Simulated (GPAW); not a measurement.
## ScPt3: convergence and level of theory in optics

Aim: to see which settings the spectrum of ScPt3 depends on, and what each costs.

Program: GPAW 26.7.0. Level of theory: DFT, LDA, plane-wave PAW (GPAW data sets), scalar-relativistic, RPA, optical limit. Results are calculated unless marked as measured.

This is a report of a sequence of runs, with most program output left out.

### Step 1. The structure

Symmetry: Pm-3m, No. 221, cubic system. The conventional cell has a = 3.958 Å, b = 3.958 Å, c = 3.958 Å, α = 90.00°, β = 90.00°, γ = 90.00°. Nearest to Pt lie 8 Pt at 2.80 Å and 4 Sc at 2.80 Å. Nearest to Sc lie 12 Pt at 2.80 Å. Farther neighbours are not listed.

### Step 2. Ground state

First the ground state: is it a metal or has it a gap?

This step: DFT, LDA, plane-wave PAW (GPAW data sets), scalar-relativistic, ground state (GPAW 26.7.0).

gs.py reads:

```python
from ase import Atoms
from ase.dft.bandgap import bandgap
from gpaw import GPAW, PW, FermiDirac

atoms = Atoms(['Pt', 'Pt', 'Pt', 'Sc'],
              cell=[[3.95800000, 0.00000000, 0.00000000],
                    [0.00000000, 3.95800000, 0.00000000],
                    [0.00000000, 0.00000000, 3.95800000]],
              scaled_positions=[[0.50000000, 0.50000000, 0.00000000],
                                [0.50000000, 0.00000000, 0.50000000],
                                [0.00000000, 0.50000000, 0.50000000],
                                [0.00000000, 0.00000000, 0.00000000]],
              pbc=[True, True, True])
atoms.calc = GPAW(mode=PW(400), xc='LDA', kpts={'size': (6, 6, 6), 'gamma': True},
                  occupations=FermiDirac(0.05), maxiter=150, txt='gs.txt')
print('energy (eV)', atoms.get_potential_energy())
print('Fermi level (eV)', atoms.calc.get_fermi_level())
print('valence electrons', atoms.calc.get_number_of_electrons())
print('gap (eV)', bandgap(atoms.calc, output=None)[0])
print('direct gap (eV)', bandgap(atoms.calc, direct=True, output=None)[0])
atoms.calc.write('gs.gpw')
```

The run is started by

```console
> OMP_NUM_THREADS=1 python gs.py
```

It took 33 s on 1 thread of Arm Neoverse N1, shared host; peak memory 0.16 GiB.

Read-outs, printed or worked out from the files:

| Quantity | Value |
| --- | --- |
| energy | -33.13 eV |
| Fermi energy | 10.75 eV |
| electrons | 59 |

There are states at the Fermi level within the smearing, so the occupations stay smeared and the carriers get a Drude term.

### Step 3. Bands for the response

At the fixed density, many empty bands are solved on the mesh of the response, since the spectrum sums over them.

This step: DFT, LDA, plane-wave PAW (GPAW data sets), scalar-relativistic, bands at fixed density (GPAW 26.7.0).

nscf.py reads:

```python
from ase.dft.bandgap import bandgap
from gpaw import GPAW, FermiDirac

calc = GPAW('gs.gpw').fixed_density(kpts={'size': (8, 8, 8), 'gamma': True}, nbands=56, convergence={'bands': 50},
                                    occupations=FermiDirac(0.05), txt='nscf.txt')
print('gap (eV)', bandgap(calc, output=None)[0])
print('direct gap (eV)', bandgap(calc, direct=True, output=None)[0])
calc.write('full.gpw', mode='all')
```

The run is started by

```console
> OMP_NUM_THREADS=1 python nscf.py
```

Wall time 79 s (1 thread); peak memory 0.2 GiB.

### Step 4. Dielectric function, RPA

Transitions between filled and empty bands, summed over the zone, give the optical response, so mesh, band count and broadening shape it.

The induced potential is part of this response.

This step: DFT, LDA, plane-wave PAW (GPAW data sets), scalar-relativistic, RPA, optical limit (GPAW 26.7.0).

df.py reads:

```python
from gpaw.response.df import DielectricFunction

df = DielectricFunction('full.gpw', frequencies={'type': 'nonlinear', 'domega0': 0.03, 'omega2': 8},
                        ecut=80,
                        eta=0.1,
                        nbands=50,
                        rate=0.1,
                        txt='df.txt')
for direction in ['x']:
    df.get_dielectric_function(xc='RPA', direction=direction, filename=f'df_{direction}.csv')
```

The run is started by

```console
> OMP_NUM_THREADS=1 python df.py
```

Wall time 26 s (1 thread); peak memory 0.46 GiB.

The Im ε, E ∥ x has structure finer than the step of the table below, so its rows give means over 0.5 eV, whole bins alone (the curve runs from 0.305 to 15.0 eV). Peaks (eV: height): 1.56: 25.5, 2.17: 38.4, 2.59: 32.3.

Sum at mesh points, not converged in k. The Im ε, E ∥ x by photon energy; means over each step:

```csv
photon energy (eV),"Im ε, E ∥ x"
1.0,27.3
1.5,22.8
2.0,27.3
2.5,29.2
3.0,23.5
3.5,12.1
4.0,12.0
4.5,11.3
5.0,6.56
5.5,5.31
6.0,4.57
6.5,4.21
7.0,3.66
7.5,3.68
8.0,3.60
8.5,3.54
9.0,3.27
9.5,2.74
10.0,2.58
10.5,2.47
11.0,1.96
11.5,1.47
12.0,1.70
12.5,1.63
13.0,1.38
13.5,1.34
14.0,1.27
14.5,1.32
```

### Step 5. ALDA kernel

ALDA on top of RPA lets exchange and correlation respond too.

This step: DFT, LDA, plane-wave PAW (GPAW data sets), scalar-relativistic, linear-response TDDFT with the ALDA kernel, optical limit (GPAW 26.7.0).

df.py: that of step 4 with these lines changed.

```diff
@@ -9,2 +9,2 @@
 for direction in ['x']:
-    df.get_dielectric_function(xc='RPA', direction=direction, filename=f'df_{direction}.csv')
+    df.get_dielectric_function(xc='ALDA', direction=direction, filename=f'df_{direction}.csv')
```

The run is started by

```console
> OMP_NUM_THREADS=1 python df.py
```

The job ended after 38 s (1 thread; peak memory 1.3 GiB).

The Im ε has structure finer than the step of the table below, so its rows give means over 0.5 eV, whole bins alone (the curve runs from 0.305 to 15.0 eV). Peaks (eV: height): base run 1.56: 25.5, 2.17: 38.4, 2.59: 32.3; ALDA kernel 1.56: 25.5, 2.17: 38.6, 2.59: 32.7, 4.29: 14.9.

The runs together. The Im ε by photon energy; means over each step:

```csv
photon energy (eV),base run,ALDA kernel
1.0,27.3,27.3
1.5,22.8,22.9
2.0,27.3,27.4
2.5,29.2,29.4
3.0,23.5,23.5
3.5,12.1,12.3
4.0,12.0,12.3
4.5,11.3,11.5
5.0,6.56,6.64
5.5,5.31,5.39
6.0,4.57,4.64
6.5,4.21,4.28
7.0,3.66,3.73
7.5,3.68,3.75
8.0,3.60,3.67
8.5,3.54,3.55
9.0,3.27,3.26
9.5,2.74,2.74
10.0,2.58,2.56
10.5,2.47,2.44
11.0,1.96,1.93
11.5,1.47,1.47
12.0,1.70,1.69
12.5,1.63,1.63
13.0,1.38,1.39
13.5,1.34,1.37
14.0,1.27,1.29
14.5,1.32,1.34
```

### Step 6. Tetrahedron sum

Tetrahedron integration interpolates energies linearly between mesh points.

This step: DFT, LDA, plane-wave PAW (GPAW data sets), scalar-relativistic, RPA, optical limit (GPAW 26.7.0).

df.py: that of step 5 with these lines changed.

```diff
@@ -6,2 +6,3 @@
                         nbands=50,
+                        integrationmode='tetrahedron integration',
                         rate=0.1,
@@ -9,2 +10,2 @@
 for direction in ['x']:
-    df.get_dielectric_function(xc='ALDA', direction=direction, filename=f'df_{direction}.csv')
+    df.get_dielectric_function(xc='RPA', direction=direction, filename=f'df_{direction}.csv')
```

The run is started by

```console
> OMP_NUM_THREADS=1 python df.py
```

Wall time 39 s (1 thread); peak memory 0.47 GiB.

The tetrahedron sum gives smoother curves; where it departs from the point sum, at least one of the two isn't converged on this mesh.

The Im ε has structure finer than the step of the table below, so its rows give means over 0.5 eV, whole bins alone (the curve runs from 0.305 to 15.0 eV). Peaks (eV: height): base run 1.56: 25.5, 2.17: 38.4, 2.59: 32.3; tetrahedron sum 2.17: 31.7.

The runs together. Im ε against photon energy; means over each step:

```csv
photon energy (eV),base run,tetrahedron sum
1.0,27.3,26.0
1.5,22.8,22.7
2.0,27.3,27.9
2.5,29.2,30.8
3.0,23.5,22.7
3.5,12.1,12.2
4.0,12.0,13.1
4.5,11.3,11.1
5.0,6.56,6.79
5.5,5.31,5.21
6.0,4.57,4.75
6.5,4.21,4.08
7.0,3.66,3.80
7.5,3.68,3.64
8.0,3.60,3.36
8.5,3.54,3.33
9.0,3.27,3.30
9.5,2.74,3.05
10.0,2.58,2.53
10.5,2.47,2.33
11.0,1.96,1.98
11.5,1.47,1.69
12.0,1.70,1.60
12.5,1.63,1.57
13.0,1.38,1.41
13.5,1.34,1.30
14.0,1.27,1.31
14.5,1.32,1.33
```

### Step 7. What came out

**Reading.** The carriers' damping of 0.1 eV is typed, not computed; it shapes the response at the lowest energies. Spin-orbit coupling is left out although heavy atoms are present. In this version of GPAW the matrix elements of the optical limit are incomplete, which can lower ε − 1 by up to a tenth where first-row anions or d states rule, and shift it by more in d metals. GPAW's carrier term has the form −ωp²/(ω + i·rate)², which damps like twice the rate and fails at low energy, so the curves leave the lowest energies out. In the base run the sum runs over mesh points 0.20 Å⁻¹ apart with no interpolation, so peaks are partly noise of the mesh, and the Drude plasma energy, a sum over the Fermi surface, isn't converged.

[Machine, clock and banner lines and Python warnings are left out of the logs.]

[Logs are printed without paths, hosts, clocks, repeated set-up lines and the standing remarks that a program may print on its own settings, such as how far it seeks lower states.]

[Hosts, paths, dates, database ids (printed as entryN), source tags and the programs' standing remarks are cut or masked in the printed files.]
